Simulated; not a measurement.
# A failed many-body run on SnS (Pnma)

What is wrong with this input for SnS (Pnma)?

Program: an electronic-structure code. Level of theory: G0W0 on PBE, plane waves, PAW. Results are calculated unless marked as measured.

**1. The structure**

Symmetry: Pnma, No. 62, orthorhombic system. Conventional cell: a = 11.200 Å, b = 3.987 Å, c = 4.334 Å, α = 90.00°, β = 90.00°, γ = 90.00°. Nearest to Sn lie 3 S at 2.63 to 2.67 Å. Nearest to S lie 3 Sn at 2.63 to 2.67 Å. Farther neighbours and most contacts between anions are not listed.

Structure file:

```cif
data_structure
_symmetry_space_group_name_H-M 'P 1'
_symmetry_Int_Tables_number 1
_cell_length_a 11.2000
_cell_length_b 3.9870
_cell_length_c 4.3340
_cell_angle_alpha 90.000
_cell_angle_beta 90.000
_cell_angle_gamma 90.000
_cell_volume 193.53
loop_
_atom_site_label
_atom_site_type_symbol
_atom_site_fract_x
_atom_site_fract_y
_atom_site_fract_z
_atom_site_occupancy
Sn1 Sn 0.11940 0.25000 0.11980 1
Sn2 Sn 0.38060 0.75000 0.61980 1
Sn3 Sn 0.61940 0.25000 0.38020 1
Sn4 Sn 0.88060 0.75000 0.88020 1
S5 S 0.85080 0.25000 0.47930 1
S6 S 0.64920 0.75000 0.97930 1
S7 S 0.35080 0.25000 0.02070 1
S8 S 0.14920 0.75000 0.52070 1
```

The cell and positions come from the Crystallography Open Database and are kept as given unless a step says otherwise. The default PAW set here is soft_2. Its files were made with PBE.

**2. First try**

input.yaml reads:

```yaml
crystal:
  lattice:
    - [11.2, 0.0, 0.0]
    - [0.0, 3.987, 0.0]
    - [0.0, 0.0, 4.334]
  atoms:
    - { symbol: Sn, position: [0.1194, 0.25, 0.1198] }
    - { symbol: Sn, position: [0.3806, 0.75, 0.6198] }
    - { symbol: Sn, position: [0.6194, 0.25, 0.3802] }
    - { symbol: Sn, position: [0.8806, 0.75, 0.8802] }
    - { symbol: S, position: [0.8508, 0.25, 0.4793] }
    - { symbol: S, position: [0.6492, 0.75, 0.9793] }
    - { symbol: S, position: [0.3508, 0.25, 0.0207] }
    - { symbol: S, position: [0.1492, 0.75, 0.5207] }
kpoints:
  mp_grid: { grid: [2, 4, 4] }
hamiltonian:
  xc: pbe
scf:
  occupations: { method: fixed }
gw:
  n_empty_bands: 314
  ecut_chi: 10
  qp_bands: [v2, c2]
  qp_kpoints: band_edges
  screening: { model: contour_deformation }
```

Started as:

```sh
dft run input.yaml --threads 3 --pin off --max-ram 92160MiB --backend cuda --events-out ev --progress --plain --runs-dir out --devices 1 --max-vram 13GiB
```

Numbers of over 12 decimals in the logs are rounded to 6 here.

The program printed:

```text
GPUs: using 1 of 1 available (devices: 1).
Engine: dft, x86_64-unknown-linux-gnu
Pseudopotentials: kind: paw
Pseudopotential: Sn, paw, valence charge 14, recommended cutoff 420 eV (normal), Sn.paw
Pseudopotential: S, paw, valence charge 6, recommended cutoff 420 eV (normal), S.paw
Functional definition: PBE
  parameter kappa = 0.804
  parameter beta = 0.066725
  exchange = pbe_x(kappa = kappa, mu = beta*pi^2/3)
  correlation = pbe_c(beta = beta)
device memory: the entry about to start is reckoned to put 2.6 GiB on a device that reports 58.5 GiB free (of which the cap on the GPU budget leaves the run 13.0 GiB)
GPU FFT provider: cuFFT
GPU libraries: cuBLAS 13.8.2, cuFFT 12.4.0, cuSOLVER 12.3.4
Crystal: 8 atoms, lattice volume = 193.532 Å³
Basis set: ecut = 420 eV, 3783 PW (Γ)
Bands: 48, of which v1, the nominal top of the filled ones, is band 40 counted from 1 (39 counted from 0)
Symmetry: 8 space group operations
Space group: Pnma (ITA 62), of the structure as read, at distance tolerance 5.8e-5 Å
k-points: 18 of 32
Non-local potential: Sn, projectors of the file, l = 0: 2, l = 1: 2, l = 2: 2, l = 3: 2
Non-local potential: S, projectors of the file, l = 0: 2, l = 1: 2, l = 2: 2
PAW form: soft (Blöchl's): semilocal exchange-correlation on the pseudo side does not see the compensation charge
PAW one-centre angular grid: Sn, 590 points (default); XC on 64 Gauss nodes
PAW one-centre angular grid: S, 110 points (default); XC on 64 Gauss nodes
Initial density: superposition of atomic densities (neutral atoms: chi_scale 0, normalization atom), corrected by the library's trained network
Initial wavefunctions: pseudopotential atomic-orbital guess
GPU buffer pool allocated for 60750 grid points (all kernels)
GPU transforms: local potential and band sums: pruned to the plane-wave sphere, on 75×27×30
Functional: x = pbe(κ = 0.804, μ = 0.219515), c = pbe(β = 0.066725)
SCF iter   1: F=—  HF=-27708.697787 eV  |F-HF|=—  |Δ(HF+E_count)|=         —  Δρ=1.55e-3  dr2=6.80e-3  ethr=1.77e-3  ⟨swp⟩=4.7  Hψ=2938  notcnv=0  defer=99
preconditioner: auto → Resta (q_TF=auto, 2.355 Å⁻¹)  ε∞=3.2  [insulator: Δε(μ)=0.979 eV  Ē_g=16.259 eV  n_scr=48 (ndim 8)  ℏωp=23.9 eV  f_vac=0.000  ε∞_Penn≈3.2]
SCF iter   2: F=—  HF=-27708.694320 eV  |F-HF|=—  |Δ(HF+E_count)|=   3.47e-3  Δρ=6.71e-4  dr2=5.91e-4  ethr=8.50e-6  ⟨swp⟩=2.7  Hψ=1795  notcnv=0  defer=103
SCF iter   3: F=—  HF=-27708.694637 eV  |F-HF|=—  |Δ(HF+E_count)|=   3.17e-4  Δρ=3.49e-4  dr2=1.49e-4  ethr=7.39e-7  ⟨swp⟩=2.6  Hψ=1565  notcnv=0  defer=103
SCF iter   4: F=—  HF=-27708.694839 eV  |F-HF|=—  |Δ(HF+E_count)|=   2.02e-4  Δρ=6.57e-5  dr2=6.67e-6  ethr=1.87e-7  ⟨swp⟩=2.0  Hψ=1121  notcnv=0  defer=80
SCF iter   5: F=—  HF=-27708.694846 eV  |F-HF|=—  |Δ(HF+E_count)|=   7.46e-6  Δρ=1.12e-5  dr2=1.91e-7  ethr=8.34e-9  ⟨swp⟩=2.5  Hψ=1353  notcnv=0  defer=64
SCF iter   6: F=-27708.694846 eV  HF=-27708.694846 eV  |F-HF|=3.04e-9  |Δ(HF+E_count)|=   1.77e-7  Δρ=3.09e-6  dr2=1.56e-8  ethr=1.25e-10  ⟨swp⟩=10.6  Hψ=3367  notcnv=0
SCF 1 converged in 6 iterations: F = -27708.694846 eV  dr2 = 1.56e-8
[...]
device memory: the entry about to start is reckoned to put 3.2 GiB (of the 3.3 GiB reckoned in all, the device holds 0.1 GiB already) on a device that reports 54.3 GiB free (of which the cap on the GPU budget leaves the run 12.9 GiB)
NSCF: frozen V_eff on 18 k-points
[...]
device memory: the entry about to start is reckoned to put 4.8 GiB on a device that reports 51.1 GiB free (of which the cap on the GPU budget leaves the run 13.0 GiB)
NSCF: frozen V_eff on 18 k-points
G₀W₀ screening: q 1/18
[... further progress lines ...]
SCF converged after 6 iterations
Free energy (F): -27708.694846 eV
Harris-Foulkes:  -27708.694846 eV  (|F-HF|=3.04e-9)
Internal energy: -27708.694846 eV  (E = F + TS)
E sigma→0 (E₀):  -27708.694846 eV
Fermi energy:    8.232163 eV
--- Per-component energies (eV) ---
  E_band       = -404.477686
  E_kinetic    = 1169.139425
  E_local      = -4299.749603  (includes V_loc(G=0)·N_el)
  E_nonlocal   = -16.121821
  E_hartree    = 2451.349219
  E_xc         = -1921.410298
  E_vxc        = -736.144904  (∫ρ·V_xc dr)
  E_paw        = -18936.431122  (= ΣΔE_a)
  E_vpaw       = -1424.298449  (= ΣTr[D̂ρ^β])
  E_aug_tail   = 0.000005  (compensation charges beyond the density's cutoff)
  E_ewald      = -6155.470652
  E_smearing   = -0.000000  (= −TS)
  E_closure    = 0.000000  (closes the sum)
  Σ components = -27708.694846   (vs F -27708.694846, Δ=0.00e0)
--- Band table (eV; the first three rows and the last of 18) ---
  k-point 0: bands = [... 36 lower, 6.3685, 7.0867, 7.4820, 7.7446, 9.2216, 11.2101, 11.2567, 11.3265, ... 4 higher]
  k-point 1: bands = [... 36 lower, 6.9298, 7.1258, 7.7107, 8.0019, 9.6840, 9.7823, 10.7687, 10.8885, ... 4 higher]
  k-point 2: bands = [... 36 lower, 7.3062, 7.3062, 8.1938, 8.1938, 9.7886, 9.7886, 10.2701, 10.2701, ... 4 higher]
  k-point 17: bands = [... 36 lower, 6.6208, 6.6208, 6.6208, 6.6208, 10.9260, 10.9260, 10.9260, 10.9260, ... 4 higher]
--- G₀W₀: contour deformation, 7 samples at zero and on the imaginary axis and 1 off it, 32 q-points, 314 empty bands' worth ---
  eigenvalues of the whole cell's RPA ε∞ on this k-mesh (on a slab, of 1 + 4πα/V) = 14.2066, 14.9031, 18.9937; static W/v taken at q = 0 is 0.064257
  bands read: the sum over 354 bands ends inside a degenerate multiplet in 3 slots, whose members it reads at an even weight; the widest, k=15: bands 353 to 356 (counted from 1) at 2/4 each
  gw.qp_kpoints: band_edges: 10 of 18 stored k-points solved, in 1 pass; an edge of the gap read off the rows below is read off those points alone
    valence top: of the k-points left out ik 13 came nearest to being solved in a further pass, in band 39 (counted from 1, as in the quasiparticle table): it holds the edge there only if its correction is more favourable than any solved in that band by at least 0.572 eV; those differ by 0.351 eV
    conduction bottom: of the k-points left out ik 5 came nearest to being solved in a further pass, in band 42 (counted from 1, as in the quasiparticle table): it holds the edge there only if its correction is more favourable than any solved in that band by at least 0.609 eV; those differ by 0.169 eV
    ik  band        ε_KS         Σx   Σc(E_QP)       V_xc       Z   E_QP_lin       E_QP  E_QP is
     0    39      7.4820   -16.8428     2.3236   -14.7604  0.7867     7.7222     7.7232  root
     0    40      7.7446   -16.7957     2.0812   -15.0590  0.7910     8.0873     8.0891  root
     0    41      9.2216    -8.2328    -2.7949   -11.7273  0.8079     9.9286     9.9211  root
     0    42     11.2101    -6.8479    -3.5498   -11.0023  0.7929    11.8224    11.8146  root
     1    39      7.7107   -16.3673     1.8642   -14.8733  0.7931     8.0789     8.0808  root
     1    40      8.0019   -16.5083     1.6680   -15.3126  0.7978     8.4716     8.4743  root
     1    41      9.6840    -8.4111    -2.9484   -12.1286  0.8048    10.4634    10.4531  root
     1    42      9.7823    -8.7101    -2.9081   -12.3099  0.8058    10.4818    10.4739  root
     2    39      8.1938   -15.5820     1.1568   -14.9979  0.8021     8.7632     8.7665  root
     2    40      8.1938   -15.5820     1.1568   -14.9979  0.8021     8.7632     8.7665  root
     2    41      9.7886    -9.1846    -2.7771   -12.7018  0.8048    10.5380    10.5288  root
     2    42      9.7886    -9.1846    -2.7771   -12.7018  0.8048    10.5380    10.5288  root
     3    39      7.4974   -15.9076     1.9009   -14.3510  0.7910     7.8399     7.8417  root
     3    40      8.0349   -16.3869     1.5468   -15.3693  0.8010     8.5609     8.5641  root
[...]
12    42     10.0790    -8.7970    -2.9295   -12.4266  0.8008    10.7882    10.7790  root
    15    39      7.1934   -15.4274     1.8375   -13.9044  0.7917     7.5064     7.5079  root
    15    40      7.1934   -15.4274     1.8375   -13.9044  0.7917     7.5064     7.5079  root
    15    41      9.9287    -9.4222    -2.8398   -13.0351  0.8029    10.7125    10.7017  root
    15    42      9.9287    -9.4222    -2.8398   -13.0351  0.8029    10.7125    10.7017  root
```

It took 23 s on 1 × NVIDIA H100 80GB HBM3 (shared by 6 runs) with 3 threads of AMD EPYC 7R13 (Zen 3), shared host; peak memory 1.6 GiB; 34 s of CPU time.

**Diagnosis.**

The run ended normally, though the input holds a fault or crude settings.

The fault: screening cutoff of 10 eV. Nearly all local fields and short-range correlation are left out.

It printed a gap of 1.10 eV, which is an artefact of the settings.

**3. A better input**

G0W0 replaces the xc potential by the self-energy, built once from these orbitals. Only a window of levels is corrected, while the sums run over the empty bands that the input names.

Changes to input.yaml since step 2:

```diff
@@ -21,4 +21,4 @@
 gw:
-  n_empty_bands: 314
-  ecut_chi: 10
+  n_empty_bands: 493
+  ecut_chi: 108
   qp_bands: [v2, c2]
```

The program printed:

```text
GPUs: using 1 of 1 available (devices: 1).
[...]
GPU FFT provider: cuFFT
GPU libraries: cuBLAS 13.8.2, cuFFT 12.4.0, cuSOLVER 12.3.4
Crystal: 8 atoms, lattice volume = 193.532 Å³
Basis set: ecut = 420 eV, 3783 PW (Γ)
Bands: 48, of which v1, the nominal top of the filled ones, is band 40 counted from 1 (39 counted from 0)
Symmetry: 8 space group operations
[...]
k-points: 18 of 32
[...]
GPU buffer pool allocated for 60750 grid points (all kernels)
[...]
SCF iter   1: F=—  HF=-27708.697787 eV  |F-HF|=—  |Δ(HF+E_count)|=         —  Δρ=1.55e-3  dr2=6.80e-3  ethr=1.77e-3  ⟨swp⟩=4.7  Hψ=2938  notcnv=0  defer=99
[...]
SCF iter   6: F=-27708.694846 eV  HF=-27708.694846 eV  |F-HF|=3.04e-9  |Δ(HF+E_count)|=   1.77e-7  Δρ=3.09e-6  dr2=1.56e-8  ethr=1.25e-10  ⟨swp⟩=10.6  Hψ=3367  notcnv=0
SCF 1 converged in 6 iterations: F = -27708.694846 eV  dr2 = 1.56e-8
[...]
0    39      7.4820   -16.8428     1.7174   -14.7604  0.7350     7.1141     7.1170  root
     0    40      7.7446   -16.7957     1.4150   -15.0590  0.7397     7.4209     7.4229  root
     0    41      9.2216    -8.2328    -3.4552   -11.7273  0.7775     9.2609     9.2608  root
     0    42     11.2101    -6.8479    -4.1265   -11.0023  0.7641    11.2380    11.2379  root
     1    39      7.7107   -16.3673     1.1813   -14.8733  0.7440     7.3962     7.3980  root
     1    40      8.0019   -16.5083     0.9077   -15.3126  0.7485     7.7126     7.7139  root
     1    41      9.6840    -8.4111    -3.6314   -12.1286  0.7731     9.7703     9.7701  root
     1    42      9.7823    -8.7101    -3.5513   -12.3099  0.7735     9.8308     9.8308  root
[...]
15    39      7.1934   -15.4274     1.1363   -13.9044  0.7478     6.8038     6.8068  root
    15    40      7.1934   -15.4274     1.1363   -13.9044  0.7478     6.8038     6.8068  root
    15    41      9.9287    -9.4222    -3.5346   -13.0351  0.7666    10.0071    10.0070  root
    15    42      9.9287    -9.4222    -3.5346   -13.0351  0.7666    10.0071    10.0070  root
[key lines of the parts left out:]
SCF converged after 6 iterations
Free energy (F): -27708.694846 eV
Fermi energy:    8.232163 eV
```

It took 30 s on 1 × NVIDIA H100 80GB HBM3 (shared by 6 runs) with 3 threads; peak memory 2.5 GiB; 48 s of CPU time.

Numbers from this step:

```
bands summed                                 : 533
RPA ε∞ on this mesh (eigenvalues)            : 12.52, 13.16, 17.38
plane waves in the screening matrix          : 491
q-points in the mesh                         : 32
G0W0 gap on the mesh                         : 1.282 eV
k of the valence top                         : -0.5, 0, -0.5
k of the conduction bottom                   : 0, 0, 0
starting gap on the mesh                     : 0.9894 eV
Z at the valence top                         : 0.7573
Z at the conduction bottom                   : 0.7775
least direct G0W0 gap on the computed points : 1.733 eV
```

The gap on the mesh goes from 0.99 eV to 1.28 eV, a correction of +0.29 eV. Between the two edge states, bare exchange in place of the xc potential would open the gap by 4.16 eV, and correlation takes back 3.87 eV.

**4. What came out**

```yaml
first_try: converged after 23 s
better_run: G0W0 gap on the mesh 1.28 eV (2×4×4 mesh, 493 empty bands, screening to 108 eV)
```

The second run differs in: empty bands and screening cutoff (eV). Bands and cutoff are finite, so the gap is not at the basis limit. The miss can reach some tenths of an eV and take either sign; the mesh is an error of its own. The 2×4×4 mesh is coarse for this cell (its supercell is 16 Å along the shortest edge). The RPA ε∞ on it, from the PBE start, is 12.52, 13.16 and 17.38; such meshes misread the long-range screening, most where the gap is narrow. The many-body steps are scalar-relativistic: spin-orbit coupling is not in them.

[Paths, hosts, dates, memory and timing lines, banners, echoed tables and standing remarks are left out of the program output.]

[Logs are printed without paths, hosts, clocks, repeated set-up lines and the standing remarks that a program may print on its own settings, such as how far it seeks lower states.]

[Runs of the session that timed out or met a known fault of the program may be left out.]

[Cells called generated may have been cut or substituted from an entry of the Crystallography Open Database or the Materials Project.]

[Hosts, paths, dates, database ids (printed as entryN), source tags and the programs' standing remarks are cut or masked in the printed files.]
